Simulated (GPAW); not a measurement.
Computed results, one entry a study.

```cif
data_agi
_symmetry_space_group_name_H-M 'P6_3mc'
_symmetry_Int_Tables_number 186
_cell_length_a 4.5900
_cell_length_b 4.5900
_cell_length_c 7.5200
_cell_angle_alpha 90.000
_cell_angle_beta 90.000
_cell_angle_gamma 120.000
_cell_volume 137.21
loop_
_atom_site_label
_atom_site_type_symbol
_atom_site_symmetry_multiplicity
_atom_site_Wyckoff_symbol
_atom_site_fract_x
_atom_site_fract_y
_atom_site_fract_z
_atom_site_occupancy
I1 I 2 b 0.33333 0.66667 0.50000 1
Ag1 Ag 2 b 0.33333 0.66667 0.13000 1
_calc_subject 'Dielectric function and optical constants of AgI (Iodargyrite)'
_calc_method 'DFT, PBE, plane-wave PAW (GPAW data sets), scalar-relativistic, RPA, optical limit (and 1 further level or step)'
_calc_program 'GPAW 26.7.0'
_calc_settings_of_one_run 'response mesh 9×9×4, line width 0.15 eV, local field cutoff 50 eV, cutoff 500 eV, RPA kernel'
_calc_cost '2 runs, 8.9 min in all on 1 thread of Intel Xeon at 2.70GHz, shared host (the runs of this entry)'
_calc_notes 'The database entry behind the starting cell is an old determination (1935). In this version of GPAW the matrix elements of the optical limit are incomplete, which can lower ε − 1 by up to a tenth where first-row anions or d states rule, and shift it by more in d metals. Excitons and phonon-assisted transitions are missing; PBE gaps are as a rule too small, which pulls the onset down and ε∞ up. Distinct maxima of Im ε, read by a parabola through the highest points, lie at 3.90 eV (3.9), 4.69 eV (4.3), 6.09 eV (5.4) and 7.08 eV (4.6) for E ∥ x. Spin-orbit coupling is left out although heavy atoms are present.'
_calc_electronic_dielectric_constant_eps_infinity_mean_over_x_y_and_z_by_symmetry_where_fewer_were_run_rpa '4.92'
_calc_main_peak_of_im_epsilon_first_axis '6.09 eV'
```

[Machine, clock and banner lines and Python warnings are left out of the logs.]

[Logs are printed without paths, hosts, clocks, repeated set-up lines and the standing remarks that a program may print on its own settings, such as how far it seeks lower states.]

[Hosts, paths, dates, database ids (printed as entryN), source tags and the programs' standing remarks are cut or masked in the printed files.]
